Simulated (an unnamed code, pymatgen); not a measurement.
**LaSi3Ir: relaxed cells against the measured structure**

The experiment: a structure determination of LaSi3Ir (Materials Research Bulletin 19 115 1984; from the Crystallography Open Database) gives coordinates of symmetry I4mm and, in the standard setting, a = 4.2780 Å, c = 9.8300 Å; the temperature isn't stated. Of 1 other database entry left by a screen for date, conditions and known doubts (one for each paper, copies merged, outliers from papers on other subjects dropped), 1 agrees within 0.3 % on the edges; its volume differs by +0.3 %. An edge of 4.2784 Å at 300 K is reported in arxiv:1407.6680. The calculations give a static lattice, without the thermal and zero-point expansion that the measured cell holds, so a cell somewhat smaller than measured can be the better one. How near does each level of theory come, and at what cost?

Method: plane-wave DFT, scalar-relativistic, without spin-orbit coupling but for the step that adds it; levels PBEsol, LDA, r2SCAN, r2SCAN+rVV10 and PBEsol-D3(BJ), program as each step says, in the unnamed code.

### 1. Starting point

The structure is tetragonal, space group I4mm (No. 107). Conventional cell: a = 4.278 Å, b = 4.278 Å, c = 9.830 Å, α = 90.00°, β = 90.00°, γ = 90.00°. La has 12 Si at 3.15 to 3.34 Å and 5 Ir at 3.39 Å nearest. Nearest to Si lie 2 Ir at 2.38 Å and 6 Si at 2.60 to 3.03 Å and 4 La at 3.17 to 3.34 Å. Nearest to Si lie 1 Ir at 2.40 Å and 4 Si at 2.60 Å and 4 La at 3.15 Å. Nearest to Ir lie 5 Si at 2.38 to 2.40 Å and 5 La at 3.39 Å. Farther neighbours are not listed.

### 2. PBEsol, the base run

PBEsol is the base level; it sets the cell against which the other runs are read. The cutoff is 420 eV.

Contents of input.yaml:

```yaml
crystal:
  lattice:
    - [-2.139, 2.139, 4.915]
    - [2.139, -2.139, 4.915]
    - [2.139, 2.139, -4.915]
  atoms:
    - { symbol: La, position: [0.0, 0.0, 0.0] }
    - { symbol: Si, position: [0.7615, 0.2615, 0.5] }
    - { symbol: Si, position: [0.2615, 0.7615, 0.5] }
    - { symbol: Si, position: [0.4112, 0.4112, 0.0] }
    - { symbol: Ir, position: [0.6553, 0.6553, 0.0] }
kpoints:
  mp_grid: { grid: [11, 11, 11] }
scf:
  occupations: { method: fermi_dirac, width: 0.05 }
hamiltonian:
  xc: pbesol
  pseudopotentials: { kind: paw, paw: { folder: soft_1 }, xc_functional: pbe }
relax:
  f_tol: 0.01
  max_steps: 60
  cell: { stress_tol: 0.02 }
output:
  forces: true
  stress: true
  write_density: true
  write_potential: true
  elf: true
  volumetric_format: npy
```

Command:

```bash
dft run input.yaml --threads 4 --pin off --max-ram 10240MiB --backend cpu --events-out ev --progress --plain --runs-dir out
```

Numbers of over 12 decimals in the logs are rounded to 6 here.

Output:

```text
Engine: dft, x86_64-unknown-linux-gnu
Pseudopotentials: kind: paw
Pseudopotential: La, paw, valence charge 11, recommended cutoff 420 eV (normal), soft_1/La.paw
Pseudopotential: Si, paw, valence charge 4, recommended cutoff 420 eV (normal), soft_1/Si.paw
Pseudopotential: Ir, paw, valence charge 17, recommended cutoff 420 eV (normal), soft_1/Ir.paw
Functional definition: PBEsol
  exchange = pbesol_x
  correlation = pbesol_c
Crystal: 5 atoms, lattice volume = 89.951 Å³
Basis set: ecut = 420 eV, 1753 PW (Γ), exchange–correlation on 80×80×80 points (8 copies of the dense FFT grid, shifted against one another)
Bands: 25, of which v1, the nominal top of the filled ones, is band 20 counted from 1 (19 counted from 0)
Symmetry: 8 space group operations
Space group: I4mm (ITA 107), of the structure as read, at distance tolerance 4.5e-5 Å
k-points: 126 of 1331 (time reversal used)
Non-local potential: La, projectors of the file, l = 0: 3, l = 1: 2, l = 2: 2, l = 3: 3
Non-local potential: Si, projectors of the file, l = 0: 2, l = 1: 2, l = 2: 1
Non-local potential: Ir, projectors of the file, l = 0: 3, l = 1: 2, l = 2: 2, l = 3: 1
PAW form: soft (Blöchl's): semilocal exchange-correlation on the pseudo side does not see the compensation charge
PAW frozen core: La, regenerated for the run's functional, and the local potential with it (the file was generated under x = pbe(κ = 0.804, μ = 0.219515), c = pbe(β = 0.066725))
PAW frozen core: Si, regenerated for the run's functional, and the local potential with it (the file was generated under x = pbe(κ = 0.804, μ = 0.219515), c = pbe(β = 0.066725))
PAW frozen core: Ir, regenerated for the run's functional, and the local potential with it (the file was generated under x = pbe(κ = 0.804, μ = 0.219515), c = pbe(β = 0.066725))
PAW one-centre angular grid: La, 590 points (default); XC on 64 Gauss nodes
PAW one-centre angular grid: Si, 110 points (default); XC on 64 Gauss nodes
PAW one-centre angular grid: Ir, 590 points (default); XC on 64 Gauss nodes
Initial density: superposition of atomic densities (chi_scale 0.1, normalization cell, long waves kept (reshape's long-wave potential 0.00 eV rms))
Initial wavefunctions: pseudopotential atomic-orbital guess
Functional: x = pbesol(κ = 0.804, μ = 0.123457), c = pbesol(β = 0.046)
SCF iter   1: F=—  HF=-19833.046608 eV  |F-HF|=—  |Δ(HF+E_count)|=         —  Δρ=8.49e-2  dr2=1.36e1  ethr=3.10e-3  ⟨swp⟩=6.1  Hψ=14539  notcnv=0
preconditioner: auto → Kerker (q_TF=auto, 2.384 Å⁻¹)  [metal: Δε(μ)=0.023 eV  Ē_g=7.607 eV  σ=0.050 eV  W_gap=0.12  n_scr=14 (ndim 8)  ℏωp=21.4 eV  f_vac=0.000  D(μ)=2.00/eV (n_scr^D=10)]
SCF iter   2: F=—  HF=-19831.204347 eV  |F-HF|=—  |Δ(HF+E_count)|=    1.84e0  Δρ=2.65e-2  dr2=1.06e0  ethr=3.10e-3  ⟨swp⟩=5.6  Hψ=9707  notcnv=0
SCF iter   3: F=—  HF=-19831.058252 eV  |F-HF|=—  |Δ(HF+E_count)|=   1.46e-1  Δρ=1.50e-2  dr2=3.16e-1  ethr=2.64e-3  ⟨swp⟩=3.5  Hψ=4945  notcnv=0  defer=6
SCF iter   4: F=—  HF=-19830.973333 eV  |F-HF|=—  |Δ(HF+E_count)|=   8.49e-2  Δρ=3.88e-3  dr2=2.82e-2  ethr=7.91e-4  ⟨swp⟩=4.3  Hψ=6739  notcnv=0  defer=17
SCF iter   5: F=—  HF=-19830.968962 eV  |F-HF|=—  |Δ(HF+E_count)|=   4.37e-3  Δρ=1.67e-3  dr2=4.95e-3  ethr=7.04e-5  ⟨swp⟩=4.3  Hψ=5758  notcnv=0  defer=19
SCF iter   6: F=—  HF=-19830.968131 eV  |F-HF|=—  |Δ(HF+E_count)|=   8.31e-4  Δρ=3.56e-4  dr2=1.95e-4  ethr=1.24e-5  ⟨swp⟩=3.0  Hψ=5709  notcnv=0  defer=17
SCF iter   7: F=—  HF=-19830.968101 eV  |F-HF|=—  |Δ(HF+E_count)|=   2.97e-5  Δρ=9.03e-5  dr2=1.07e-5  ethr=4.87e-7  ⟨swp⟩=2.1  Hψ=4990  notcnv=0  defer=17
SCF iter   8: F=—  HF=-19830.968094 eV  |F-HF|=—  |Δ(HF+E_count)|=   6.95e-6  Δρ=3.54e-5  dr2=2.47e-6  ethr=2.67e-8  ⟨swp⟩=2.0  Hψ=5097  notcnv=0  defer=15
SCF iter   9: F=-19830.968093 eV  HF=-19830.968094 eV  |F-HF|=8.70e-8  |Δ(HF+E_count)|=   4.48e-7  Δρ=6.71e-6  dr2=9.41e-8  ethr=2.50e-10  ⟨swp⟩=8.5  Hψ=24345  notcnv=0
SCF 1 converged in 9 iterations: F = -19830.968093 eV  dr2 = 9.41e-8
  greatest PAW one-centre occupation: 1.000 electrons in one spin orbital (limit 2), on the Ir atom at site 4 (counted from 0), in its partial waves of l = 0
relax step   1: F+E_penalty+E_count = -19830.96809350 eV  Δ(F+E_penalty+E_count) = +0.000e0 eV  max|allowed force component| = 3.136e-1 eV/Å  Δτ_max = 0.0000 Å  P = -1.617 GPa  Ω = 89.951 Å³  (9 SCF iters, dr2 threshold 1.00e-7 eV, accepted)
[...]
relax step   2: F+E_penalty+E_count = -19830.97737328 eV  Δ(F+E_penalty+E_count) = -9.280e-3 eV  max|allowed force component| = 1.252e-1 eV/Å  Δτ_max = 0.0254 Å  P = +0.766 GPa  Ω = 88.369 Å³  energy of the carried Pulay correction = +1.592e-4 eV  (6 SCF iters, dr2 threshold 5.00e-7 eV, accepted)
[...]
relax step   3: F+E_penalty+E_count = -19830.97921037 eV  Δ(F+E_penalty+E_count) = -1.837e-3 eV  max|allowed force component| = 3.439e-2 eV/Å  Δτ_max = 0.0151 Å  P = +0.069 GPa  Ω = 88.763 Å³  energy of the carried Pulay correction = +1.193e-4 eV  (5 SCF iters, dr2 threshold 5.00e-7 eV, accepted)
[...]
relax step   4: F+E_penalty+E_count = -19830.97935243 eV  Δ(F+E_penalty+E_count) = -1.421e-4 eV  max|allowed force component| = 1.119e-2 eV/Å  Δτ_max = 0.0039 Å  P = -0.059 GPa  Ω = 88.854 Å³  energy of the carried Pulay correction = +1.102e-4 eV  (5 SCF iters, dr2 threshold 7.53e-8 eV, accepted)
[...]
relax step   5: F+E_penalty+E_count = -19830.97937329 eV  Δ(F+E_penalty+E_count) = -2.086e-5 eV  max|allowed force component| = 1.895e-3 eV/Å  Δτ_max = 0.0008 Å  P = -0.001 GPa  Ω = 88.825 Å³  energy of the carried Pulay correction = +1.130e-4 eV  (5 SCF iters, dr2 threshold 1.45e-8 eV, accepted)
[...]
relax step   6: F+E_penalty+E_count = -19830.97925940 eV  Δ(F+E_penalty+E_count) = +1.139e-4 eV  max|allowed force component| = 1.886e-3 eV/Å  Δτ_max = 0.0000 Å  P = -0.001 GPa  Ω = 88.825 Å³  stress off target by 2.09e-3 GPa  SCF on the basis re-selected at this cell (its energy is not comparable with the rows above)  (5 SCF iters)
basis re-selected at this cell: Δ(F+E_penalty+E_count) = +1.139e-4 eV, ΔP = +0.000 GPa vs the last step (what re-selecting the basis moved, of the pressure what is left beyond the Pulay correction that the steps carried, after the strain that the cell walked since its last selection, with what the two solves' SCF thresholds leave and, on support functions, any second-order correction that the steps lacked; it is no m [...]
SCF converged after 5 iterations
Free energy (F): -19830.979259 eV
Harris-Foulkes:  -19830.979259 eV  (|F-HF|=7.28e-12)
Internal energy: -19830.966024 eV  (E = F + TS)
E sigma→0 (E₀):  -19830.972642 eV
Entropy (-TS):   -0.013235 eV (-2.647 meV/atom)
Fermi energy:    13.616153 eV
--- Per-component energies (eV) ---
  E_band       = -204.936202
  E_kinetic    = 855.875730
  E_local      = -2493.172626  (includes V_loc(G=0)·N_el)
  E_nonlocal   = 348.908768
  E_hartree    = 998.710104
  E_xc         = -544.008422
  E_vxc        = -551.542347  (∫ρ·V_xc dr)
  E_paw        = -15952.129167  (= ΣΔE_a)
  E_vpaw       = -362.426325  (= ΣTr[D̂ρ^β])
  E_aug_tail   = 0.000479  (compensation charges beyond the density's cutoff)
  E_ewald      = -3045.679958
  E_core_change = 0.529066  (= ΣΔE_core)
  E_smearing   = -0.013235  (= −TS)
  E_closure    = 0.000000  (closes the sum)
  Σ components = -19830.979259   (vs F -19830.979259, Δ=0.00e0)
--- Forces (eV/Å), atoms counted from 1 ---
  atom   1  La    -0.00000000     0.00000000     0.00001362
  atom   2  Si     0.00000000    -0.00000000    -0.00045400
  atom   3  Si    -0.00000000     0.00000000    -0.00045400
  atom   4  Si     0.00000000    -0.00000000     0.00188603
  atom   5  Ir     0.00000000     0.00000000    -0.00099149
  max |Σ_I F_I| component: 1.62e-7 eV/Å
--- Stress (GPa, compression-positive) ---
       -0.000223       0.000000       0.000000
        0.000000      -0.000223       0.000000
        0.000000      -0.000000      -0.002089
  P = ⅓ Tr σ = -0.0008 GPa (-0.008 kbar)
--- Band table (eV; the first three rows and the last of 126) ---
  k-point 0: bands = [... 16 lower, 10.7979, 11.9200, 11.9200, 13.7019, 13.7019, 14.8223, 15.5443, 15.7812, ... 1 higher]
  k-point 1: bands = [... 16 lower, 10.7069, 12.0059, 12.1338, 12.8448, 13.5383, 14.9555, 15.6474, 15.8675, ... 1 higher]
  k-point 2: bands = [... 16 lower, 11.0476, 11.6673, 12.1961, 12.6035, 13.4852, 15.1435, 15.7955, 15.8404, ... 1 higher]
  k-point 125: bands = [... 16 lower, 11.0166, 11.5570, 13.3991, 14.1818, 14.3855, 15.0889, 15.1733, 15.5639, ... 1 higher]
--- Relaxed structure (5 steps of the walk, 5 accepted, 1 SCFs on fresh bases) ---
  F+E_penalty+E_count = -19830.97925940 eV   max|allowed force component| = 1.886e-3 eV/Å   (the final SCF, on the basis selected at the relaxed cell)
  cell:  # Å, volume = 88.8251 Å³
    - [-2.126926, 2.126926, 4.908752]
    - [2.126926, -2.126926, 4.908752]
    - [2.126926, 2.126926, -4.908752]
  atoms:
    - { symbol: La, position: [-0.00135495, -0.00135495, 0] }
    - { symbol: Si, position: [0.762313, 0.262313, 0.500000] }
    - { symbol: Si, position: [0.262313, 0.762313, 0.500000] }
    - { symbol: Si, position: [0.412563, 0.412563, 0] }
    - { symbol: Ir, position: [0.653666, 0.653666, 0] }
```

Run time: 36 s. Hardware: 4 threads of AMD EPYC 9R14 (Zen 4), shared host; peak memory 0.72 GiB.

The PAW files were generated with PBE; the program regenerates their frozen core and local potential for this functional.

The steps of the relaxation:

```
step  energy less that of the first step (eV)  largest force component (eV/Å)  pressure (GPa)  volume (Å³)
   1                                   0.0000                          0.3136           -1.62        89.95
   2                                  -0.0093                          0.1252            0.77        88.37
   3                                  -0.0111                          0.0344            0.07        88.76
   4                                  -0.0113                          0.0112           -0.06        88.85
   5                                  -0.0113                          0.0019            0.00        88.83
  6*                                  -0.0112                          0.0019            0.00        88.83
```

Relaxation steps marked * repeat the geometry before them on a plane-wave basis chosen anew for their cell, so energy and pressure can jump there.

Forces are held to the 8 operations that the run works with; a distortion that breaks them can't arise in this run.

| conventional cell, symmetrised | before | after | change |
| --- | --- | --- | --- |
| a (Å) | 4.278 | 4.254 | -0.6 % |
| b (Å) | 4.278 | 4.254 | -0.6 % |
| c (Å) | 9.830 | 9.818 | -0.1 % |
| volume (Å³/atom) | 17.99 | 17.77 | -1.3 % |

The atoms that moved most (Å, as changes of fractional coordinates times the final cell):

| atom | dx | dy | dz | length |
| --- | --- | --- | --- | --- |
| Ir5 | 0.000 | 0.000 | -0.016 | 0.016 |
| Si4 | 0.000 | 0.000 | 0.013 | 0.013 |
| La1 | 0.000 | 0.000 | -0.013 | 0.013 |
| Si3 | 0.000 | 0.000 | 0.008 | 0.008 |
| Si2 | 0.000 | 0.000 | 0.008 | 0.008 |

The relaxed structure:

```
La Si Ir
1.0
    -2.12693    2.12693    4.90875
     2.12693   -2.12693    4.90875
     2.12693    2.12693   -4.90875
La Si Ir
1 3 1
Cartesian
  0.0000 0.0000 -0.0133
  0.0000 2.1269 2.5753
  2.1269 0.0000 2.5753
  0.0000 0.0000 4.0503
  0.0000 0.0000 6.4174
```

Conventional cell: a = 4.2538 Å (-0.56 %), c = 9.8175 Å (-0.13 %); volume 17.765 Å³ an atom.

PBEsol: volume error -1.3 %.

ELF in the ac plane of the conventional cell at fractional y = 0.000, with atoms of La and Si and Ir within 0.2 Å of it. It is the smooth field of the valence electrons, not physical close to the nuclei.

Ten even steps from '0' (0.06) to '9' (0.80), each cell a mean:
```
26983011015994
99851245313799
75312688742246
22235788874222
33467655577543
33478655578543
65458855797555
66546887885466
56534677753466
66433433443356
44444211134444
77764200135777
77875311246877
54787655568855
45899999999964
57899999999986
77788765688777
44456445456544
11245545555321
00135777764200
22113566642112
98520133211379
79961000003898
05983000005982
```
Columns run along a (4.3 Å), rows up along c (9.8 Å), edges of the conventional cell, whose origin can differ from the input's. Atoms in or near the plane, at fractional coordinates: La at (0.00, 0.00), Si at (0.50, 0.76), Si at (0.50, 0.26), Si at (0.00, 0.41), Ir at (0.00, 0.65).

Electrostatic potential energy in the ac plane of the conventional cell at fractional y = 0.000, with atoms of La and Si and Ir within 0.2 Å of it. With pseudopotentials it is smooth inside the atoms' cores, unlike the true potential.

Ten even steps from '0' (-40 eV) to '9' (16 eV), each cell a mean:
```
53268999997424
23579999998642
67889999999877
99998765689999
99997434358999
78886368447887
12687434358741
00268766788400
00169999998400
01589999999730
67899999999986
78999999999987
34689999999853
73489999999635
63489999998634
45788766788864
88987434358998
99986368447999
99997434358999
99998766789999
88999999999988
56789999999865
22478999998532
73258999997325
```
Columns run along a (4.3 Å; values clipped at the 3rd and 97th percentile), rows up along c (9.8 Å), edges of the conventional cell, whose origin can differ from the input's. Atoms in or near the plane, at fractional coordinates: La at (0.00, 0.00), Si at (0.50, 0.76), Si at (0.50, 0.26), Si at (0.00, 0.41), Ir at (0.00, 0.65).

### 3. LDA

The local density approximation comes next; it usually gives cells that are too small.

Changes to input.yaml since step 2:

```diff
@@ -16,3 +16,3 @@
 hamiltonian:
-  xc: pbesol
+  xc: lda
   pseudopotentials: { kind: paw, paw: { folder: soft_1 }, xc_functional: pbe }
@@ -25,5 +25 @@
   stress: true
-  write_density: true
-  write_potential: true
-  elf: true
-  volumetric_format: npy
```

Output:

```text
[...]
Crystal: 5 atoms, lattice volume = 89.951 Å³
Basis set: ecut = 420 eV, 1753 PW (Γ)
Bands: 25, of which v1, the nominal top of the filled ones, is band 20 counted from 1 (19 counted from 0)
Symmetry: 8 space group operations
[...]
k-points: 126 of 1331 (time reversal used)
[...]
cell:  # Å, volume = 87.3525 Å³
    - [-2.115448, 2.115448, 4.879897]
    - [2.115448, -2.115448, 4.879897]
    - [2.115448, 2.115448, -4.879897]
  atoms:
    - { symbol: La, position: [-0.00140919, -0.00140919, 0] }
    - { symbol: Si, position: [0.762282, 0.262282, 0.500000] }
    - { symbol: Si, position: [0.262282, 0.762282, 0.500000] }
    - { symbol: Si, position: [0.412654, 0.412654, 0] }
    - { symbol: Ir, position: [0.653692, 0.653692, 0] }
[key lines of the parts left out:]
SCF converged after 5 iterations
Free energy (F): -19571.390780 eV
Fermi energy:    13.751159 eV
P = ⅓ Tr σ = -0.0026 GPa (-0.026 kbar)
```

Run time: 31 s. Hardware: 4 threads; peak memory 0.69 GiB.

Conventional cell: a = 4.2309 Å (-1.10 %), c = 9.7598 Å (-0.71 %); volume 17.471 Å³ an atom.

LDA: volume error -2.9 %, against -1.3 % for PBEsol; the edges move by 0.59 % at most.

### 4. r2SCAN

The meta-GGA r2SCAN adds the kinetic-energy density and is more flexible than a GGA; it wants a higher cutoff. The cutoff is 500 eV.

Changes to input.yaml since step 3:

```diff
@@ -16,4 +16,4 @@
 hamiltonian:
-  xc: lda
-  pseudopotentials: { kind: paw, paw: { folder: soft_1 }, xc_functional: pbe }
+  xc: r2scan
+  pseudopotentials: { kind: paw, paw: { folder: soft_1 } }
 relax:
```

Output:

```text
[...]
Crystal: 5 atoms, lattice volume = 89.951 Å³
Basis set: ecut = 500 eV, 2273 PW (Γ), exchange–correlation on 180×180×180 points (64 copies of the dense FFT grid, shifted against one another)
Bands: 25, of which v1, the nominal top of the filled ones, is band 20 counted from 1 (19 counted from 0)
Symmetry: 8 space group operations
[...]
cell:  # Å, volume = 90.7357 Å³
    - [-2.143205, 2.143205, 4.938452]
    - [2.143205, -2.143205, 4.938452]
    - [2.143205, 2.143205, -4.938452]
  atoms:
    - { symbol: La, position: [-0.00159426, -0.00159426, 0] }
    - { symbol: Si, position: [0.761910, 0.261910, 0.500000] }
    - { symbol: Si, position: [0.261910, 0.761910, 0.500000] }
    - { symbol: Si, position: [0.412898, 0.412898, 0] }
    - { symbol: Ir, position: [0.654376, 0.654376, 0] }
[key lines of the parts left out:]
SCF converged after 6 iterations
Free energy (F): -20136.585846 eV
Fermi energy:    13.424526 eV
P = ⅓ Tr σ = 0.0011 GPa (0.011 kbar)
```

Elapsed: 42 s, on 4 threads; peak memory 1.1 GiB.

The PAW files were generated with PBE; the program regenerates their frozen core for this functional.

Conventional cell: a = 4.2864 Å (+0.20 %), c = 9.8769 Å (+0.48 %); volume 18.147 Å³ an atom.

r2SCAN: volume error +0.9 %, against -1.3 % for PBEsol; the edges move by 0.77 % at most.

### 5. PBEsol, spin-orbit

Spin-orbit coupling is switched on, with two-component states and the fully relativistic potentials that it needs; it matters most for heavy p elements.

Changes to input.yaml since step 4:

```diff
@@ -16,4 +16,4 @@
 hamiltonian:
-  xc: r2scan
-  pseudopotentials: { kind: paw, paw: { folder: soft_1 } }
+  xc: pbesol
+  pseudopotentials: { kind: paw_fr, paw: { folder: soft_1 }, xc_functional: pbe }
 relax:
@@ -25 +25,4 @@
   stress: true
+magnetization:
+  noncollinear: true
+  spin_orbit: true
```

Output:

```text
[...]
non-collinear run that drives no moment, with spin-orbit: no starting moment large enough to seed its density (crystal.atoms[].spin), no starting occupations that ask for one, no magnetisation constraint and no magnetic field, so the semilocal B_xc is pinned to zero
Crystal: 5 atoms, lattice volume = 89.951 Å³
[...]
cell:  # Å, volume = 88.7373 Å³
    - [-2.126945, 2.126945, 4.903812]
    - [2.126945, -2.126945, 4.903812]
    - [2.126945, 2.126945, -4.903812]
  atoms:
    - { symbol: La, position: [-0.00122257, -0.00122257, 0] }
    - { symbol: Si, position: [0.762298, 0.262298, 0.5] }
    - { symbol: Si, position: [0.262298, 0.762298, 0.5] }
    - { symbol: Si, position: [0.412469, 0.412469, 0] }
    - { symbol: Ir, position: [0.653658, 0.653658, 0] }
[key lines of the parts left out:]
SCF converged after 6 iterations
Magnetization: |M| = 0.0000 μB,  M = (+0.0000, +0.0000, +0.0000) μB
Free energy (F): -19867.453829 eV
Fermi energy:    13.622876 eV
P = ⅓ Tr σ = 0.0005 GPa (0.005 kbar)
```

Run time: 1.7 min. Hardware: 4 threads; peak memory 1.6 GiB; 6.6 min of CPU time.

Conventional cell: a = 4.2539 Å (-0.56 %), c = 9.8076 Å (-0.23 %); volume 17.747 Å³ an atom.

PBEsol, spin-orbit: volume error -1.3 %, against -1.3 % for PBEsol; the edges move by 0.10 % at most.

(Continued in part 2 of 2.)

[Logs are printed without paths, hosts, clocks, repeated set-up lines and the standing remarks that a program may print on its own settings, such as how far it seeks lower states.]

[Hosts, paths, dates, database ids (printed as entryN), source tags and the programs' standing remarks are cut or masked in the printed files.]

[Quantum ESPRESSO's closing line is left out.]
